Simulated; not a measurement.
## Li2O (Fm-3m): refractive index against wavelength

The refractive index of Li2O (Fm-3m) below the direct gap (5.31 eV on the mesh) is read from one computed spectrum, n = √(Re ε).

The structure is cubic, space group Fm-3m (No. 225). Conventional cell: a = 4.610 Å, b = 4.610 Å, c = 4.610 Å, α = 90.00°, β = 90.00°, γ = 90.00°. O on site a has 8 Li at 2.00 Å as nearest neighbours. Around Li on site c lie 4 O at 2.00 Å.

Method: PBE, independent particles, k-mesh 12×12×12 with interpolation inside its cells, Gaussian parameter 0.15 eV.

Launch of the response step: `dft run input.yaml --threads 4 --pin off --max-ram 8192MiB --backend cpu --events-out ev --progress --plain --runs-dir out`. The run took 2 s, on 4 threads of Arm Neoverse V2 (shared host).

| wavelength (nm) | photon energy E (eV) | n |
| --- | --- | --- |
| 850 | 1.459 | 1.7426 |
| 700 | 1.771 | 1.7500 |
| 633 | 1.959 | 1.7552 |
| 532 | 2.331 | 1.7676 |
| 450 | 2.755 | 1.7855 |
| 405 | 3.061 | 1.8015 |
| 365 | 3.397 | ? |

In the single-oscillator model n² − 1 = E₀E_d/(E₀² − E²), so 1/(n² − 1) = E₀/E_d − E²/(E₀E_d) is linear in E².

Working, on the rows shown:

| x = E² (eV²) | y = 1/(n² − 1) |
| --- | --- |
| 2.12762 | 0.491001 |
| 3.13716 | 0.484848 |
| 3.83641 | 0.480601 |
| 5.43137 | 0.470719 |
| 7.59115 | 0.457036 |
| 9.37179 | 0.445355 |

Means: x̄ = 5.2493, ȳ = 0.47159. Σ(x − x̄)(y − ȳ) = -0.2437, Σ(x − x̄)² = 38.71. Slope = -0.2437 / 38.71 = -0.006296; intercept = ȳ − slope · x̄ = 0.50464. Turned back into n, the line misses the rows shown by at most 0.0004.

Predict the last column of the withheld row from the fit.

At x = 11.538 the line gives y = 0.432, that is 1.8207. The run gave 1.8224, so the extrapolation is off by 0.0017, 2 % of the range in the table.

Refitted with all rows, the slope is -0.006383 and the intercept 0.50501. These give E₀ = √(intercept/−slope) = 8.89 eV and E_d = E₀/intercept = 17.6 eV; E₀ is 1.7 times the direct gap. The electronic limit at long wavelengths, without lattice vibrations, is n = √(1 + 1/intercept) = 1.726. Excitons are left out and so are local fields; PBE gaps are as a rule too small.
